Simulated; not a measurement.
# SiO2 (P3_121): F_O, q = 0, part 3 of 3

One charge state (0) of a substitutional impurity in SiO2 (P3_121), run in a cell of 72 host atoms with 1 O taken out and 1 F put in.

Plane-wave PAW DFT, r2SCAN, HSE06 and PBE0 form with 0.4 exact exchange; relaxation and single points of a defect supercell.

So far. Step 4 (Single point): Under HSE06 at the zone centre alone, the highest filled state is spin up, spread over 3 of 72 atoms, and the lowest empty one, 3.14 eV above it, is spin down, spread over 6 of 72 atoms.

**5. Single point**

Level of this step: plane-wave PAW DFT, HSE06; single point of a supercell; PAW set soft_1.

The energy is taken again at one point at (¼, ¼, ¼), on the same structure.

The sampling is now one point at (¼, ¼, ¼).

Contents of q0_M1.hybq/input.yaml:

```yaml
crystal:
  checkpoint: "../q0_M1.hrelax.run"
  host: checkpoint
basis:
  ecutwfc: 420
  xc_grid: 2
hamiltonian:
  xc: hse06
  pseudopotentials: { kind: paw, paw: { folder: soft_1 } }
kpoints:
  mp_grid: { grid: [1, 1, 1], shift: [0.25, 0.25, 0.25] }
magnetization:
  spin_polarized: true
  initial_magnetization: 1
  spin_locking: { lock_magnetization: hard }
scf:
  occupations: { method: fixed }
  max_iter: 100
output:
  forces: true
  charged_corrections:
    epsilon: [2.49, 2.49, 2.52]
    static_epsilon: [4.64, 4.64, 4.86]
    defect_position: [0.293394, 0.427912, 0.558959]
  eigenvalues: true
checkpoint:
  read: "../q0_M1.hrelax.run"
  write: "../q0_M1.hybq.run"
  compress: false
  write_wavefunctions: false
  write_every: 100000
```

Command:

```console
dft run input.yaml --threads 8 --pin off --max-ram 18841MiB --backend cpu --events-out ev --progress --plain --runs-dir out
```

Numbers of over 12 decimals in the logs are rounded to 6 here.

Log:

```text
[...]
Warning: kpoints.mp_grid.shift: disabling space-group detection — at a shift other than 0 and half a step a hybrid functional's run that is held to the crystal's symmetry can end above its lowest state, and by default nothing tells of it, so the full k-mesh [...]
[...]
Crystal: 72 atoms, lattice volume = 908.797 Å³
Basis set: ecut = 420 eV, 17845 PW (Γ), exchange–correlation on 144×144×150 points (8 copies of the dense FFT grid, shifted against one another)
Bands: 265, of which v1, the nominal top of the filled ones, is band 193 counted from 1 (192 counted from 0)
Symmetry: 1 space group operations
k-points: 1
[...]
Frozen-core exchange: fock
[...]
SCF iter   5: F=-42823.633638 eV  HF=-42823.633647 eV  |F-HF|=8.57e-6  |Δ(HF+E_count)|=   9.05e-5  Δρ=4.10e-5 (↑4.10e-5 ↓4.04e-5)  dr2=1.77e-5  dr2_m=1.52e-6  M=1.000 μB ∫|m|=1.049 μB  ethr=4.35e-9  ⟨swp⟩=5.5  Hψ=2573  notcnv=0  defer=3
[...]
Internal energy: -42823.632965 eV  (E = F + TS)
E sigma→0 (E₀):  -42823.632965 eV
Fermi energy:    4.887151 (↑ 4.887151, ↓ 1.110413) eV
[...]
--- Forces (eV/Å), atoms counted from 1 ---
  atom   1  Si    -0.00123476     0.00303420    -0.00697482
  atom   2  Si     0.00149013     0.00427174     0.00546225
  [... 1 atom left out ...]
  atom   4  O      0.00677892     0.00582824     0.00082556
  [... 4 atoms left out ...]
  atom   9  O      0.00485408    -0.01643351    -0.00845151
  atom  10  Si    -0.01686352     0.02200896     0.01833505
  [... 3 atoms left out ...]
  atom  14  F      0.00233707    -0.01244179    -0.01203800
  atom  15  O     -0.00740648    -0.01024460     0.00837750
  atom  16  O      0.01035012    -0.02019155     0.00828609
  [... 13 atoms left out ...]
  atom  30  Si     0.01632826     0.00540347    -0.01412801
  [... 3 atoms left out ...]
  atom  34  O     -0.01744749     0.01207725     0.00479831
  atom  35  O      0.00246681     0.01907863     0.03208136
  [... 9 atoms left out ...]
  atom  45  O      0.00629246    -0.01106563    -0.00915705
  [... 27 atoms left out ...]
  max |Σ_I F_I| component: 3.51e-4 eV/Å
--- Band table (eV) ---
[...]
[key lines of the parts left out:]
Magnetization: 1.0000 μB (193.0000 up, 192.0000 down)
Free energy (F): -42823.632965 eV
```

The job ended after 6.2 min (8 threads of Arm Neoverse V1, shared host; peak memory 4.3 GiB; 46 min of CPU time).

Under HSE06 at one point at (¼, ¼, ¼) the largest force component on this structure is 0.03 eV/Å. Filled and empty levels lie 3.26 eV apart.

The largest moments in the atoms' spheres: Si30 0.11, O15 0.07, O34 0.05, F14 0.05, O35 0.04, O16 0.01 μB.

**6. Single point on the relaxed structure, PBE0 form with 0.4 exact exchange**

PBE0 form with 0.4 exact exchange on the same structure is run to see how far the result rests on the functional; the sampling changes too, to the zone centre alone, so differences hold both changes.

The sampling is now the zone centre alone.

q0_M1.hyb2/input.yaml, as its differences from q0_M1.hybq/input.yaml of step 5:

```diff
@@ -7,6 +7,6 @@
 hamiltonian:
-  xc: hse06
+  xc: { preset: pbe0, exx: 0.4 }
   pseudopotentials: { kind: paw, paw: { folder: soft_1 } }
 kpoints:
-  mp_grid: { grid: [1, 1, 1], shift: [0.25, 0.25, 0.25] }
+  mp_grid: { grid: [1, 1, 1] }
 magnetization:
@@ -27,3 +27,3 @@
   read: "../q0_M1.hrelax.run"
-  write: "../q0_M1.hybq.run"
+  write: "../q0_M1.hyb2.run"
   compress: false
```

Log:

```text
[...]
Warning: checkpoint.read: hamiltonian.xc differs: saved hse06, current {"exchange":"pbe","correlation":"pbe","exx":{"coeff":0.4,"omega":null}}; the SCF iterates under this deck's functional from the saved state
Warning: checkpoint.read: where the exact-exchange loop starts from the saved orbitals it accepts no state on its first cycle, because this run solves another Hamiltonian than the state is shown to have been converged in: a small first step does not show that [...]
[...]
Crystal: 72 atoms, lattice volume = 908.797 Å³
Basis set: ecut = 420 eV, 17845 PW (Γ), exchange–correlation on 144×144×150 points (8 copies of the dense FFT grid, shifted against one another)
Bands: 265, of which v1, the nominal top of the filled ones, is band 193 counted from 1 (192 counted from 0)
Symmetry: 1 space group operations
[...]
k-points: 1
[...]
Frozen-core exchange: fock
[...]
Internal energy: -42843.679724 eV  (E = F + TS)
E sigma→0 (E₀):  -42843.679724 eV
Fermi energy:    3.647213 (↑ 3.647213, ↓ -0.324139) eV
[...]
--- Forces (eV/Å), atoms counted from 1 ---
  atom   1  Si     0.00280996     0.01101205    -0.00538478
  atom   2  Si    -0.00613881     0.00314868    -0.00699364
  [... 1 atom left out ...]
  atom   4  O     -0.04207307     0.13875709     0.11825350
  [... 4 atoms left out ...]
  atom   9  O     -0.11725540    -0.02959770    -0.13281361
  atom  10  Si     0.04371412     0.06982243     0.00561493
  [... 3 atoms left out ...]
  atom  14  F      0.01550310    -0.37202895    -0.08624444
  atom  15  O      0.22731308    -0.08577827     0.04880647
  atom  16  O      0.20073673    -0.02655275    -0.15129345
  [... 13 atoms left out ...]
  atom  30  Si    -0.15332504     0.16735001     0.22099979
  [... 3 atoms left out ...]
  atom  34  O      0.16992207     0.01018651    -0.10581311
  atom  35  O     -0.10388870     0.16092486    -0.04816060
  [... 9 atoms left out ...]
  atom  45  O     -0.10236507    -0.15292800    -0.13482239
  [... 27 atoms left out ...]
  max |Σ_I F_I| component: 1.14e-4 eV/Å
--- Band table (eV) ---
[...]
[key lines of the parts left out:]
Magnetization: 1.0000 μB (193.0000 up, 192.0000 down)
Free energy (F): -42843.679724 eV
```

The job ended after 2.1 min (8 threads; peak memory 2.6 GiB; 16 min of CPU time).

Under PBE0 form with 0.4 exact exchange at the zone centre alone the largest force component on this structure is 0.37 eV/Å, so it isn't at rest in these settings. Filled and empty levels lie 5.28 eV apart, against 3.14 eV under HSE06 at the same k-points.

The largest moments in the atoms' spheres: Si30 0.11, O15 0.07, O34 0.05, F14 0.05, O35 0.04, O16 0.01 μB.

**7. Results**

- charge: 0
- total moment: 1.00 μB, locked in the input
- energy gained in the first finished relaxation of this state as set up: 4.73 eV, from the randomly displaced start
- largest displacement from the ideal sites (HSE06): 0.81 Å, counted against the far atoms
- neighbours of F14 (HSE06): Si 1.59, O 2.44, Si 2.57, O 2.61, O 2.69, O 2.96, O 2.97 Å
- move of F14 off its site: 0.81 Å
- highest filled state at the first k-point: spin up, spread over 3 of 72 atoms
- lowest empty state at the first k-point: 3.14 eV above it, spin down, spread over 6 of 72 atoms
- largest moment in an atom's sphere: 0.10 μB on Si30, 1.8 Å from the centre
- largest contact hyperfine coupling: -1273 MHz (29Si, Si30)
- largest moment in an atom's sphere: 0.11 μB on Si30, 1.8 Å from the centre
- largest moment in an atom's sphere: 0.11 μB on Si30, 1.8 Å from the centre

**Reading.** At charge 0 the cell relaxes by 4.73 eV from its start (a figure that depends in part on that start) in its first finished relaxation; after the last one (HSE06) atoms stand up to 0.81 Å from the ideal sites; at the first k-point the highest filled state is spread over 3 of 72 atoms and the lowest empty one lies 3.14 eV above it. The energy fell by 4.730 eV from the randomly displaced start; against the sites as typed, F14 ends farthest off, by 0.81 Å, once the mean shift is taken out. F14 ends 0.80 Å from where it was put, so the defect's name tells the start alone. Under HSE06, first to last step the energy falls by 0.024 eV; the largest move, 0.035 Å, is that of O34. Keep in mind: sampling at the zone centre alone can move energies of charged and open-shell states by tenths of an eV or more in cells of this size; the structures are those of HSE06; force components of up to 0.37 eV/Å remain in a run at the final settings.

[Logs are printed without paths, hosts, clocks, repeated set-up lines and the standing remarks that a program may print on its own settings, such as how far it seeks lower states.]

[Hosts, paths, dates, database ids (printed as entryN), source tags and the programs' standing remarks are cut or masked in the printed files.]

[A defect's name tells the site on which it was built; relaxed atoms can leave that site.]

[For some hosts the program warned that the k-mesh of the response run may be too coarse for force constants and the static dielectric constant; such warnings are not shown here.]
